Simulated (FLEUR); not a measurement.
## MnFeAs: which magnetic order is lowest

Does MnFeAs prefer parallel or opposed moments?

Method: PBEsol; all-electron FLAPW, Dirac cores, scalar-relativistic bands, in FLEUR MaX-R8.1.

### Step 1. Starting point

The structure is tetragonal, space group P4/nmm (No. 129). The conventional cell has a = 3.743 Å, b = 3.743 Å, c = 5.995 Å, α = 90.00°, β = 90.00°, γ = 90.00°. Nearest to Mn lie 5 As at 2.50 to 2.68 Å and 4 Fe at 2.72 Å. Fe has 4 As at 2.41 Å and 4 Fe at 2.65 Å and 4 Mn at 2.72 Å nearest. Nearest to As lie 4 Fe at 2.41 Å and 5 Mn at 2.50 to 2.68 Å. Farther neighbours are not listed.

Coordinates:

```cif
data_structure
_symmetry_space_group_name_H-M 'P 1'
_symmetry_Int_Tables_number 1
_cell_length_a 3.7429
_cell_length_b 3.7429
_cell_length_c 5.9947
_cell_angle_alpha 90.000
_cell_angle_beta 90.000
_cell_angle_gamma 90.000
_cell_volume 83.98
loop_
_atom_site_label
_atom_site_type_symbol
_atom_site_fract_x
_atom_site_fract_y
_atom_site_fract_z
_atom_site_occupancy
Mn1 Mn 0.00000 0.50000 0.32930 1
Mn2 Mn 0.50000 0.00000 0.67070 1
Fe3 Fe 0.00000 0.00000 0.00000 1
Fe4 Fe 0.50000 0.50000 0.00000 1
As5 As 0.00000 0.50000 0.74600 1
As6 As 0.50000 0.00000 0.25400 1
```

### Step 2. Run 1 (ferro ++++)

The parallel start comes first: it shows whether parallel moments hold.

inpgen writes inp.xml from crystal.txt; cutoffs, mixing, functional, smearing and local orbitals are then set in the file. The k list default-1 (kpts.xml, not shown) is a Γ-centred 8×8×8 mesh; where the ranks do not divide the number of points, some are split in two of half the weight.

inp.xml reads:

```
<?xml version="1.0" encoding="UTF-8" standalone="no"?>
<fleurInput fleurInputVersion="0.39">
   <comment>
      MnFeAs
   </comment>
   <calculationSetup>
      <cutoffs Kmax="3.69" Gmax="11.1" GmaxXC="11.1" numbands="0"/>
      <scfLoop itmax="90" minDistance="0.00002" maxIterBroyd="15" imix="Anderson" alpha="0.05" precondParam="0.0" spinf="2.0" sdNocoIR="T"/>
      <coreElectrons ctail="T" frcor="F" kcrel="0" coretail_lmax="0"/>
      <xcFunctional name="PBEs" relativisticCorrections="F"/>
      <magnetism jspins="2"/>
      <soc l_soc="F" theta="0.0" phi="0.0" spav="F"/>
      <expertModes spex="0" secvar="F"/>
      <geometryOptimization l_f="F" forcealpha="1.0" forcemix="BFGS" epsdisp="0.00001" epsforce="0.00001"/>
      <ldaU l_linMix="F" mixParam="0.05" spinf="1.0"/>
   </calculationSetup>
   <cell>
      <bzIntegration valenceElectrons="92.0" mode="hist" fermiSmearingEnergy="0.00183747">
         <kPointListSelection listName="default-1"/>
         <xi:include xmlns:xi="http://www.w3.org/2001/XInclude" href="kpts.xml"> </xi:include>
      </bzIntegration>
      <xi:include xmlns:xi="http://www.w3.org/2001/XInclude" href="sym.xml"> </xi:include>
      <bulkLattice scale="1.0">
         <bravaisMatrix>
            <row-1>    7.0730559117653398     0.0000000000000000     0.0000000000000000</row-1>
            <row-2>    0.0000000000000000     7.0730559117653398     0.0000000000000000</row-2>
            <row-3>    0.0000000000000000     0.0000000000000000    11.3283411991396186</row-3>
         </bravaisMatrix>
      </bulkLattice>
   </cell>
   <atomSpecies>
      <species name="Manganese 3.502" element="Mn" atomicNumber="25">
         <mtSphere radius="2.38" gridPoints="787" logIncrement="0.015"/>
         <atomicCutoffs lmax="8" lnonsphr="6"/>
         <electronConfig flipSpins="F">
            <coreConfig>(1s1/2) (2s1/2) (2p1/2) (2p3/2)</coreConfig>
            <valenceConfig>(3s1/2) (3p1/2) (3p3/2) (4s1/2) (3d3/2) (3d5/2)</valenceConfig>
            <stateOccupation state="(3d3/2)" spinUp="1.251" spinDown="0.749"/>
            <stateOccupation state="(3d5/2)" spinUp="3.0" spinDown="0.0"/>
         </electronConfig>
         <energyParameters s="4" p="4" d="3" f="4"/>
         <lo type="SCLO" l="0" n="3" eDeriv="0"/>
         <lo type="SCLO" l="1" n="3" eDeriv="0"/>
      </species>
      <species name="Iron (Fe) 2.801" element="Fe" atomicNumber="26">
         <mtSphere radius="2.22" gridPoints="735" logIncrement="0.017"/>
         <atomicCutoffs lmax="8" lnonsphr="6"/>
         <electronConfig flipSpins="F">
            <coreConfig>(1s1/2) (2s1/2) (2p1/2) (2p3/2)</coreConfig>
            <valenceConfig>(3s1/2) (3p1/2) (3p3/2) (4s1/2) (3d3/2) (3d5/2)</valenceConfig>
            <stateOccupation state="(3d3/2)" spinUp="1.4005" spinDown="0.9995"/>
            <stateOccupation state="(3d5/2)" spinUp="3.0" spinDown="0.6"/>
         </electronConfig>
         <energyParameters s="4" p="4" d="3" f="4"/>
         <lo type="SCLO" l="0" n="3" eDeriv="0"/>
         <lo type="SCLO" l="1" n="3" eDeriv="0"/>
      </species>
      <species name="Arsenic (As)" element="As" atomicNumber="33">
         <mtSphere radius="2.22" gridPoints="735" logIncrement="0.017"/>
         <atomicCutoffs lmax="8" lnonsphr="6"/>
         <electronConfig flipSpins="F">
            <coreConfig>(1s1/2) (2s1/2) (2p1/2) (2p3/2) (3s1/2) (3p1/2) (3p3/2)</coreConfig>
            <valenceConfig>(4s1/2) (3d3/2) (3d5/2) (4p1/2) (4p3/2)</valenceConfig>
            <stateOccupation state="(4p1/2)" spinUp="0.500000" spinDown="0.500000"/>
            <stateOccupation state="(4p3/2)" spinUp="1.000000" spinDown="1.000000"/>
         </electronConfig>
         <energyParameters s="4" p="4" d="3" f="4"/>
      </species>
   </atomSpecies>
   <atomGroups>
      <atomGroup species="Manganese 3.502">
         <relPos label="                   1">-1.000/4.000 1.000/4.000 .3293000000</relPos>
         <relPos label="                   2">1.000/4.000 -1.000/4.000 -.3293000000</relPos>
         <force calculate="T" relaxXYZ="TTT"/>
      </atomGroup>
      <atomGroup species="Iron (Fe) 2.801">
         <relPos label="                   3">-1.000/4.000 -1.000/4.000 .0000000000</relPos>
         <relPos label="                   4">1.000/4.000 1.000/4.000 .0000000000</relPos>
         <force calculate="T" relaxXYZ="TTT"/>
      </atomGroup>
      <atomGroup species="Arsenic (As)">
         <relPos label="                   5">-1.000/4.000 1.000/4.000 -.2540000000</relPos>
         <relPos label="                   6">1.000/4.000 -1.000/4.000 .2540000000</relPos>
         <force calculate="T" relaxXYZ="TTT"/>
      </atomGroup>
   </atomGroups>
   <output dos="F" band="F" slice="F">
      <bandDOS minEnergy="-.5*Htr" maxEnergy="0.5*Htr" sigma="0.015" storeEVData="T"/>
      <plotting iplot="0" polar="F">
         <plot TwoD="T" vec1="  1.0  0.0  0.0" vec2="  0.0  1.0  0.0" vec3="  0.0  0.0  1.0" zero="  0.0  0.0  0.0" file="plot"/>
      </plotting>
      <moessbauerParams electricFieldGradient="F" isomerShift="F" coreHyperfine="F" valenceHyperfine="F"/>
   </output>
</fleurInput>
```

crystal.txt reads:

```
MnFeAs
&input film=F cartesian=F /
3.74290000000  0.00000000000  0.00000000000
0.00000000000  3.74290000000  0.00000000000
0.00000000000  0.00000000000  5.99470000000
1.8897261246
1.0 1.0 1.0

6
25 0.00000000000  0.50000000000  0.32930000000 : 3.502
25 0.50000000000  0.00000000000  0.67070000000 : 3.502
26 0.00000000000  0.00000000000  0.00000000000 : 2.801
26 0.50000000000  0.50000000000  0.00000000000 : 2.801
33 0.00000000000  0.50000000000  0.74600000000
33 0.50000000000  0.00000000000  0.25400000000

&kpt div1=8 div2=8 div3=8 gamma=T /
```

The run is started by

```
> OMP_NUM_THREADS=1 inpgen -f crystal.txt > inpgen.log  # inp.xml is then edited as shown
> OMP_NUM_THREADS=1 mpirun -n 4 fleur_MPI > fleur.log
```

Output:

```text
Welcome to FLEUR        (www.flapw.de)
      MaX-Release 8.1          (www.max-centre.eu)

 ========== k-point set info ==========
 Selected k-point list: default-1
 k-point list type: mesh
 0 x 0 x 0
 Number of k points: 76

 ------------Calculation Setup---------------------------
 Number of MPI-tasks      :            4
 Number of PE/node        :            4
 Number of OMP-threads    :            1
 k-points in parallel     :            4
 pe's per k-point         :            1
 No of k-point loops      :           19
 Eigenvalue solver        :       lapack
 Number of basis functions:          528
 Approximate size of matrices (H+S) per k-point:         0.004 GB
 --------------------------------------------------------
 Iteration:     1   Distance:      27.88048670 me/bohr^3
 Iteration:     2   Distance:      13.17653239 me/bohr^3
 Iteration:     3   Distance:      11.33168580 me/bohr^3
 Iteration:     4   Distance:       8.03092524 me/bohr^3
 Iteration:     5   Distance:       6.75897669 me/bohr^3
 Iteration:     6   Distance:       4.36314785 me/bohr^3
 Iteration:     7   Distance:       4.28899091 me/bohr^3
 Iteration:     8   Distance:       4.14322658 me/bohr^3
 Iteration:     9   Distance:       4.40306679 me/bohr^3
 Iteration:    10   Distance:       3.01462214 me/bohr^3
[... 20 iterations left out ...]
 Iteration:    31   Distance:       0.00672275 me/bohr^3
 Iteration:    32   Distance:       0.00345541 me/bohr^3
 Iteration:    33   Distance:       0.00151601 me/bohr^3
 Iteration:    34   Distance:       0.00061935 me/bohr^3
 Iteration:    35   Distance:       0.00031406 me/bohr^3
 Iteration:    36   Distance:       0.00010366 me/bohr^3
 Iteration:    37   Distance:       0.00008399 me/bohr^3
 Iteration:    38   Distance:       0.00003265 me/bohr^3
 Iteration:    39   Distance:       0.00002088 me/bohr^3
 Iteration:    40   Distance:       0.00001181 me/bohr^3

 ********************************************************************
 Run finished successfully
 Stop message:
   all done
 ********************************************************************

--- out.xml (last complete iteration) ---
<iteration numberForCurrentRun="   40" overallNumber="   40">
         [... left out ...]
         <bandgap value="0.0029038029" units="eV"/>
         <sumValenceSingleParticleEnergies value="-67.2517041820" units="Htr"/>
         <FermiEnergy value="0.3623065167" units="Htr"/>
         <valenceDensity>
            <mtCharges spin="1">
               <mtCharge atomType="1" total="8.5525164" s="1.1543671" p="3.1435092" d="4.2413832" f="0.0108783"/>
               <mtCharge atomType="2" total="7.8201683" s="1.1410380" p="3.1565838" d="3.5094148" f="0.0107063"/>
               <mtCharge atomType="3" total="6.5119090" s="0.6327946" p="0.8489852" d="5.0135242" f="0.0130845"/>
            </mtCharges>
            <mtCharges spin="2">
               <mtCharge atomType="1" total="5.1991159" s="1.1281069" p="3.1312698" d="0.9270883" f="0.0104182"/>
               <mtCharge atomType="2" total="7.0189466" s="1.1451438" p="3.1660971" d="2.6960883" f="0.0096586"/>
               <mtCharge atomType="3" total="6.5797037" s="0.6278685" p="0.9296933" d="5.0096825" f="0.0101709"/>
            </mtCharges>
            <spinDependentCharge spin="1" total="50.1218818" interstitial="4.3526943" mtSpheres="45.7691874"/>
            <spinDependentCharge spin="2" total="41.8781182" interstitial="4.2825858" mtSpheres="37.5955324"/>
            <totalCharge value="92.0000000000"/>
         </valenceDensity>
         [... left out ...]
         <allElectronCharges>
            <spinDependentCharge spin="1" total="88.1218818" interstitial="4.3531076" mtSpheres="83.7687742"/>
            <spinDependentCharge spin="2" total="79.8781182" interstitial="4.2830012" mtSpheres="75.5951171"/>
            <totalCharge value="167.9999999861"/>
         </allElectronCharges>
         <magneticMomentsInMTSpheres units="muBohr">
            <globalMagMoment atomType="1" vec="0.00000   0.00000   3.35340"/>
            <localMagMoment atomType="1" vec="0.00000   0.00000   3.35340"/>
            <globalMagMoment atomType="2" vec="0.00000   0.00000   0.80122"/>
            <localMagMoment atomType="2" vec="0.00000   0.00000   0.80122"/>
            <globalMagMoment atomType="3" vec="0.00000   0.00000  -0.06779"/>
            <localMagMoment atomType="3" vec="0.00000   0.00000  -0.06779"/>
         </magneticMomentsInMTSpheres>
         <moessbauerParams unitsHFF="kG" unitsIS="e/bohr^3" unitsEFG="Htr/bohr^2">
         </moessbauerParams>
         <totalEnergy value="    -9377.3701428324" units="Htr">
            <sumOfEigenvalues value="    -5410.4960785197">
               <coreElectrons value="-5343.2443743377"/>
               <valenceElectrons value="-67.2517041820"/>
            </sumOfEigenvalues>
            <densityCoulombPotentialIntegral value="-14458.5278894255"/>
            <densityEffectivePotentialIntegral value="-14952.0641190400"/>
            <chargeDenXCDenIntegral value="-376.5671483823"/>
            <FockExchangeEnergyValence value="0.0000000000"/>
            <FockExchangeEnergyCore value="0.0000000000"/>
            <atomTypeDependentContributions atomType="1">
               <electronNucleiInteractionDifferentMTs value="2759.7385365165"/>
               <MadelungTerm value="-21.1073766588"/>
            </atomTypeDependentContributions>
            <atomTypeDependentContributions atomType="2">
               <electronNucleiInteractionDifferentMTs value="3038.5872256042"/>
               <MadelungTerm value="-21.3015743160"/>
            </atomTypeDependentContributions>
            <atomTypeDependentContributions atomType="3">
               <electronNucleiInteractionDifferentMTs value="5436.2603483975"/>
               <MadelungTerm value="-36.1120287646"/>
            </atomTypeDependentContributions>
            <tkbTimesEntropy value="0.0013508542"/>
            <freeEnergy value="-9377.3714936866"/>
            <extrapolationTo0K value="-9377.3708182595"/>
         </totalEnergy>
         <densityConvergence units="me/bohr^3">
            <chargeDensity spin="1" distance="0.0000068224"/>
            <chargeDensity spin="2" distance="0.0000058362"/>
            <overallChargeDensity distance="0.0000046502"/>
            <spinDensity distance="0.0000118147"/>
         </densityConvergence>
      </iteration>
```

The job ended after 2.6 min (4 MPI ranks of Intel Xeon Platinum 8488C (Sapphire Rapids), shared host; peak memory 0.35 GiB).

Spin moment in the muffin-tin sphere by atom:

| atom | spin moment in the muffin-tin sphere (μB) |
| --- | --- |
| Mn1 | 3.35 |
| Mn2 | 3.35 |
| Fe3 | 0.80 |
| Fe4 | 0.80 |
| As5 | -0.07 |
| As6 | -0.07 |

This step gave:

```yaml
free_energy: -255171.2777 eV
program_s_band_gap_on_this_mesh_in_a_metal_only_a_level_spacing: 0.002904 eV
magnetization: 8.244 μB
final_state: ferromagnetic, with opposed induced moments
```

After 40 cycles the largest moment stands at 3.35 μB.

(Continued in part 2 of 3.)

[Logs and program files are shortened in this print: banners, set-up blocks, solver, clock and traceback lines can be left out without a mark of their own.]

[Logs are printed without paths, hosts, clocks, repeated set-up lines and the standing remarks that a program may print on its own settings, such as how far it seeks lower states.]

[Hosts, paths, dates, database ids (printed as entryN), source tags and the programs' standing remarks are cut or masked in the printed files.]

[Where a cell is said to come from a database of computed structures, the database is the Materials Project.]
